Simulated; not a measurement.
**The vacancy V_N in GaN (P6_3mc) at charge +3**

Aim: the structure, spin and electronic states of V_N in GaN (P6_3mc) with charge +3. The model is a cell of 72 host atoms with 1 N taken out.

Program: an electronic-structure code. Level of theory: plane-wave PAW DFT, r2SCAN and HSE06; relaxation and single points of a defect supercell at fixed charge in a uniform background. Results are calculated unless marked as measured.

Report form: the programs' logs are mostly left out.

### 1. The starting structure

The cell holds 71 atoms: 36 Ga and 35 N. Cell: a = 9.550 Å, b = 9.550 Å, c = 10.368 Å, α = 90.0°, β = 90.0°, γ = 120.0°. It derives from GaN (space group P6_3mc). Nearest the centre at fractional (0.556, 0.444, 0.438): Ga57 at 1.95 Å, Ga26 at 1.95 Å, Ga34 at 1.95 Å, Ga33 at 1.95 Å, N59 at 3.18 Å, N28 at 3.18 Å, N35 at 3.18 Å, N32 at 3.18 Å. The cell carries charge +3.

Coordinates:

```xyz
71
Lattice="9.5498 0.0000 0.0000 -4.7749 8.2704 0.0000 0.0000 0.0000 10.3677" Properties=species:S:1:pos:R:3 pbc="T T T"
Ga    1.5916    0.9189    2.5873
Ga    0.0000    1.8378    5.1792
N     1.5916    0.9189    4.5405
N     0.0000    1.8378    1.9486
Ga    1.5916    0.9189    7.7711
Ga    0.0000    1.8378   10.3630
N     1.5916    0.9189    9.7243
N     0.0000    1.8378    7.1324
Ga    0.0000    3.6757    2.5873
Ga   -1.5917    4.5947    5.1792
N     0.0000    3.6757    4.5405
N    -1.5917    4.5947    1.9486
Ga    0.0000    3.6757    7.7711
Ga   -1.5917    4.5947   10.3630
N     0.0000    3.6757    9.7243
N    -1.5917    4.5947    7.1324
Ga   -1.5917    6.4325    2.5873
Ga   -3.1833    7.3515    5.1792
N    -1.5917    6.4325    4.5405
N    -3.1833    7.3515    1.9486
Ga   -1.5917    6.4325    7.7711
Ga   -3.1833    7.3515   10.3630
N    -1.5917    6.4325    9.7243
N    -3.1833    7.3515    7.1324
Ga    4.7750    0.9189    2.5873
Ga    3.1832    1.8378    5.1792
N     4.7750    0.9189    4.5405
N     3.1832    1.8378    1.9486
Ga    4.7750    0.9189    7.7711
Ga    3.1832    1.8378   10.3630
N     4.7750    0.9189    9.7243
N     3.1832    1.8378    7.1324
Ga    3.1833    3.6757    2.5873
Ga    1.5916    4.5947    5.1792
N     1.5916    4.5947    1.9486
Ga    3.1833    3.6757    7.7711
Ga    1.5916    4.5947   10.3630
N     3.1833    3.6757    9.7243
N     1.5916    4.5947    7.1324
Ga    1.5917    6.4325    2.5873
Ga    0.0000    7.3515    5.1792
N     1.5917    6.4325    4.5405
N     0.0000    7.3515    1.9486
Ga    1.5917    6.4325    7.7711
Ga    0.0000    7.3515   10.3630
N     1.5917    6.4325    9.7243
N     0.0000    7.3515    7.1324
Ga    7.9582    0.9189    2.5873
Ga    6.3666    1.8378    5.1792
N     7.9582    0.9189    4.5405
N     6.3666    1.8378    1.9486
Ga    7.9582    0.9189    7.7711
Ga    6.3666    1.8378   10.3630
N     7.9582    0.9189    9.7243
N     6.3666    1.8378    7.1324
Ga    6.3666    3.6757    2.5873
Ga    4.7749    4.5947    5.1792
N     6.3666    3.6757    4.5405
N     4.7749    4.5947    1.9486
Ga    6.3666    3.6757    7.7711
Ga    4.7749    4.5947   10.3630
N     6.3666    3.6757    9.7243
N     4.7749    4.5947    7.1324
Ga    4.7749    6.4325    2.5873
Ga    3.1833    7.3515    5.1792
N     4.7749    6.4325    4.5405
N     3.1833    7.3515    1.9486
Ga    4.7749    6.4325    7.7711
Ga    3.1833    7.3515   10.3630
N     4.7749    6.4325    9.7243
N     3.1833    7.3515    7.1324
```

The host's dielectric constants go in as inputs: (5.83, 5.83, 6.02) for the electrons alone, (10.10, 10.10, 11.19) with the ions, computed on the host (DFPT, PBEsol).

The cell's shortest repeat is 9.5 Å.

### 2. Relaxation, r2SCAN

Random displacements of about 0.05 Å break the site symmetry at the start, so that the relaxation can reach a distorted minimum if there is one. Forces are taken at one point at (¼, ¼, ¼). The cell holds 3 electrons fewer than the neutral one, with a uniform background that keeps it neutral on the whole.

qp3.relax/input.yaml reads:

```yaml
crystal:
  lattice:
    - [3.18327261, 0.0, 0.0]
    - [-1.5916363, 2.75679494, 0.0]
    - [0.0, 0.0, 5.18383173]
  atoms:
    - { symbol: Ga, position: [0.666667, 0.333333, 0.499106] }
    - { symbol: Ga, position: [0.333333, 0.666667, 0.999106] }
    - { symbol: "N", position: [0.666667, 0.333333, 0.875894] }
    - { symbol: "N", position: [0.333333, 0.666667, 0.375894] }
  supercell: [3, 3, 2]
  defects: [{ vacancy: 34 }]
total_charge: 3
basis:
  ecutwfc: 500
  xc_grid: 2
hamiltonian:
  xc: r2scan
  pseudopotentials: { kind: paw, paw: { folder: soft_1 } }
kpoints:
  mp_grid: { grid: [1, 1, 1], shift: [0.25, 0.25, 0.25] }
scf:
  occupations: { method: fixed }
  max_iter: 80
output:
  forces: true
  charged_corrections:
    epsilon: [5.83, 5.83, 6.02]
    static_epsilon: [10.1, 10.1, 11.19]
    defect_position: [0.555556, 0.444444, 0.437947]
relax:
  f_tol: 0.02
  max_steps: 60
  random_displacement: { amplitude: 0.05, seed: 2141 }
checkpoint:
  write: "../qp3.relax.run"
  compress: false
  write_wavefunctions: true
  write_every: 100000
```

Run with:

```
$ dft run input.yaml --threads 32 --pin off --max-ram 84787MiB --backend cuda --events-out ev --progress --plain --runs-dir out --max-vram 78GiB
```

The job ended after 6.7 s (1 × NVIDIA GB200 with 32 threads of Arm Neoverse V2, shared host; peak memory 1.8 GiB).

Step by step:

| step | energy less that of the first step (eV) | largest force component (eV/Å) |
| --- | --- | --- |
| 1 | 0.0000 | 1.4914 |
| 2 | -1.5977 | 1.5201 |
| 3 | -3.2219 | 1.1803 |
| 4 | -3.6201 | 0.2863 |
| 5 | -3.6412 | 0.0640 |
| 6 | -3.6434 | 0.0252 |
| 7 | -3.6439 | 0.0048 |

The atoms that moved most (Å, from the sites as typed, ahead of the random displacement, the mean shift of all atoms taken out):

| atom | dx | dy | dz | length |
| --- | --- | --- | --- | --- |
| Ga33 | 0.003 | -0.002 | -0.451 | 0.451 |
| Ga34 | -0.305 | 0.176 | 0.133 | 0.376 |
| Ga57 | 0.301 | 0.177 | 0.132 | 0.373 |
| Ga26 | -0.003 | -0.349 | 0.132 | 0.373 |
| Ga37 | -0.036 | 0.021 | -0.053 | 0.068 |
| Ga30 | -0.003 | -0.038 | -0.054 | 0.066 |
| Ga61 | 0.031 | 0.022 | -0.054 | 0.066 |
| Ga60 | 0.031 | -0.025 | 0.030 | 0.050 |

The largest force component ends at 0.0048 eV/Å, within the tolerance of 0.02 eV/Å. The energy fell by 3.64 eV, counted from the randomly displaced start.

Neighbours of the ideal centre at the end:

| atom | distance (Å) |
| --- | --- |
| Ga26 | 2.316 |
| Ga57 | 2.318 |
| Ga34 | 2.320 |
| Ga33 | 2.409 |
| N27 | 3.173 |
| N58 | 3.174 |
| N3 | 3.176 |
| N66 | 3.179 |
| N11 | 3.179 |
| N42 | 3.180 |
| N39 | 3.188 |
| N32 | 3.190 |
| N63 | 3.191 |
| N35 | 3.193 |
| N28 | 3.197 |
| N59 | 3.198 |

### 3. Single point

The relaxed structure is kept and the sampling changed to a 2×2×2 shifted mesh. This run also reports how far each state near the gap is spread.

The sampling is now a 2×2×2 shifted mesh.

qp3.semi/input.yaml reads:

```yaml
crystal:
  checkpoint: "../qp3.relax.run"
  host: checkpoint
total_charge: 3
basis:
  ecutwfc: 500
  xc_grid: 2
hamiltonian:
  xc: r2scan
  pseudopotentials: { kind: paw, paw: { folder: soft_1 } }
kpoints:
  mp_grid: { grid: [2, 2, 2], shift: [0.5, 0.5, 0.5] }
scf:
  occupations: { method: fixed }
  max_iter: 80
output:
  forces: true
  charged_corrections:
    epsilon: [5.83, 5.83, 6.02]
    static_epsilon: [10.1, 10.1, 11.19]
    defect_position: [0.555556, 0.444444, 0.437947]
  eigenvalues: true
  eigenstates: { localisation: true }
checkpoint:
  read: "../qp3.relax.run"
  write: "../qp3.semi.run"
  compress: false
  write_wavefunctions: false
  write_every: 100000
```

The job ended after 3.3 s (1 × NVIDIA GB200 with 32 threads; peak memory 1.7 GiB).

Under r2SCAN at a 2×2×2 shifted mesh the largest force component on this structure is 0.04 eV/Å.

States next to the filling edge at the first k-point, on the run's own zero (eigenstates.tsv). The participation number counts the atoms that a state is spread over, of 71; bands count from 0.

| spin | band | energy (eV) | occupation | participation | largest share on | share |
| --- | --- | --- | --- | --- | --- | --- |
| both | 314 | 8.635 | 2.00 | 36.4 | N4 | 0.06 |
| both | 315 | 8.738 | 2.00 | 40.1 | N46 | 0.05 |
| both | 316 | 8.750 | 2.00 | 38.2 | N62 | 0.06 |
| both | 317 | 8.813 | 2.00 | 36.5 | N12 | 0.05 |
| both | 318 | 9.001 | 2.00 | 40.9 | N50 | 0.04 |
| both | 319 | 9.079 | 2.00 | 35.2 | N23 | 0.06 |
| both | 320 | 10.907 | 0.00 | 11.8 | Ga34 | 0.16 |
| both | 321 | 12.877 | 0.00 | 19.7 | Ga57 | 0.14 |
| both | 322 | 13.263 | 0.00 | 25.7 | Ga34 | 0.10 |
| both | 323 | 13.352 | 0.00 | 17.7 | Ga34 | 0.16 |
| both | 324 | 13.507 | 0.00 | 19.8 | Ga33 | 0.16 |

Under r2SCAN at the first k-point of a 2×2×2 shifted mesh, the highest filled state is spread over 35 of 71 atoms, and the lowest empty one, 1.83 eV above it, is spread over 12 of 71 atoms.

### 4. Relaxation, HSE06

A change of functional changes the forces, most of all where a carrier localises, so the structure is relaxed again under HSE06.

The sampling is now one point at (¼, ¼, ¼).

qp3.hrelax/input.yaml reads:

```yaml
crystal:
  checkpoint: "../qp3.relax.run"
  host: checkpoint
total_charge: 3
basis:
  ecutwfc: 420
  xc_grid: 2
hamiltonian:
  xc: hse06
  pseudopotentials: { kind: paw, paw: { folder: soft_1 } }
kpoints:
  mp_grid: { grid: [1, 1, 1], shift: [0.25, 0.25, 0.25] }
scf:
  occupations: { method: fixed }
  max_iter: 80
output:
  forces: true
  charged_corrections:
    epsilon: [5.83, 5.83, 6.02]
    static_epsilon: [10.1, 10.1, 11.19]
    defect_position: [0.555556, 0.444444, 0.437947]
relax:
  f_tol: 0.03
  max_steps: 40
  escape_saddle: false
checkpoint:
  write: "../qp3.hrelax.run"
  compress: false
  write_wavefunctions: true
  write_every: 100000
```

Elapsed: 17 s, on 1 × NVIDIA GB200 with 32 threads; peak memory 2.5 GiB; 69 s of CPU time.

The steps of the relaxation:

| step | energy less that of the first step (eV) | largest force component (eV/Å) |
| --- | --- | --- |
| 1 | 0.0000 | 0.1504 |
| 2 | -0.0048 | 0.0449 |
| 3 | -0.0056 | 0.0129 |

The atoms that moved most (Å):

| atom | dx | dy | dz | length |
| --- | --- | --- | --- | --- |
| Ga33 | 0.000 | 0.000 | -0.024 | 0.024 |
| Ga26 | 0.000 | -0.013 | 0.007 | 0.015 |
| Ga34 | -0.011 | 0.006 | 0.007 | 0.015 |
| Ga57 | 0.011 | 0.006 | 0.007 | 0.015 |
| N38 | 0.000 | 0.000 | 0.005 | 0.005 |

The largest force component ends at 0.0129 eV/Å, within the tolerance of 0.03 eV/Å. The energy fell by 0.01 eV.

The atoms nearest to the centre after the run:

| atom | distance (Å) |
| --- | --- |
| Ga26 | 2.331 |
| Ga57 | 2.333 |
| Ga34 | 2.335 |
| Ga33 | 2.432 |
| N27 | 3.172 |
| N58 | 3.172 |
| N3 | 3.174 |
| N66 | 3.176 |
| N11 | 3.177 |
| N42 | 3.178 |
| N39 | 3.189 |
| N32 | 3.191 |
| N63 | 3.193 |
| N35 | 3.195 |
| N28 | 3.198 |
| N59 | 3.199 |

### 5. Single point

This run also reports how far each state near the gap is spread.

qp3.hyb/input.yaml reads:

```yaml
crystal:
  checkpoint: "../qp3.hrelax.run"
  host: checkpoint
total_charge: 3
basis:
  ecutwfc: 420
  xc_grid: 2
hamiltonian:
  xc: hse06
  pseudopotentials: { kind: paw, paw: { folder: soft_1 } }
kpoints:
  mp_grid: { grid: [1, 1, 1], shift: [0.25, 0.25, 0.25] }
scf:
  occupations: { method: fixed }
  max_iter: 80
output:
  forces: true
  charged_corrections:
    epsilon: [5.83, 5.83, 6.02]
    static_epsilon: [10.1, 10.1, 11.19]
    defect_position: [0.555556, 0.444444, 0.437947]
  eigenvalues: true
  eigenstates: { localisation: true }
checkpoint:
  read: "../qp3.hrelax.run"
  write: "../qp3.hyb.run"
  compress: false
  write_wavefunctions: false
  write_every: 100000
```

The job ended after 6.7 s (1 × NVIDIA GB200 with 32 threads; peak memory 2.4 GiB).

Under HSE06 at one point at (¼, ¼, ¼), the highest filled state is spread over 35 of 71 atoms, and the lowest empty one, 2.71 eV above it, is spread over 11 of 71 atoms.

From the caveats of place-levels on the HSE06 run of this state at one point at (¼, ¼, ¼), each cut to its opening words:

- charge +3: how wide its charge is, is not read beside other atoms or cores, and a band state would take no correction
- charge +3: its alignment with the host at atomic sites is doubtful: the mean over the far sites moves by -0.1344 eV from their farther parts to their nearer, more than [...]
- charge +3: its displacements don't fall off away from the defect: farther atoms stand 0.013 Å off the host's places

### 6. Outcome

* charge: +3
* total moment: none, the run has no spin polarisation
* energy gained in the first finished relaxation of this state as set up: 3.64 eV, from the randomly displaced start
* largest displacement from the ideal sites (HSE06): 0.47 Å, counted against the far atoms
* atoms nearest to the centre (HSE06): Ga 2.33, Ga 2.33, Ga 2.33, Ga 2.43, N 3.17, N 3.17, N 3.17, N 3.18, N 3.18, N 3.18, N 3.19, N 3.19, N 3.19, N 3.19 Å
* correction by place-levels, image charge and alignment (HSE06): 1.35 eV
* highest filled state at the first k-point (r2SCAN, 2×2×2 shifted mesh): spread over 35 of 71 atoms
* lowest empty state at the first k-point (r2SCAN, 2×2×2 shifted mesh): 1.83 eV above it, spread over 12 of 71 atoms
* highest filled state at the first k-point (HSE06, one point at (¼, ¼, ¼)): spread over 35 of 71 atoms
* lowest empty state at the first k-point (HSE06, one point at (¼, ¼, ¼)): 2.71 eV above it, spread over 11 of 71 atoms

**Reading.** At charge +3 the cell relaxes by 3.64 eV from its start (a figure that depends in part on that start) in its first finished relaxation; after the last one (HSE06) atoms stand up to 0.47 Å from the ideal sites; at the first k-point (r2SCAN, 2×2×2 shifted mesh) the highest filled state is spread over 35 of 71 atoms and the lowest empty one lies 1.83 eV above it. place-levels (HSE06) holds charge +3 at 0 μB, and puts (+3/+2) at 0.44 eV above the valence top, with a gap of 3.20 eV. The energy fell by 3.644 eV from the randomly displaced start; against the sites as typed, Ga33 ends farthest off, by 0.45 Å, once the mean shift is taken out. Under HSE06, from the first step to the last the energy fell by 0.006 eV, and the largest move was 0.024 Å (Ga33). Limits (HSE06 results): one k-point off the zone centre stands for the whole zone.

[Logs are printed without paths, hosts, clocks, repeated set-up lines and the standing remarks that a program may print on its own settings, such as how far it seeks lower states.]

[Hosts, paths, dates, database ids (printed as entryN), source tags and the programs' standing remarks are cut or masked in the printed files.]

[A defect's name tells the site on which it was built; relaxed atoms can leave that site.]

[For some hosts the program warned that the k-mesh of the response run may be too coarse for force constants and the static dielectric constant; such warnings are not shown here.]
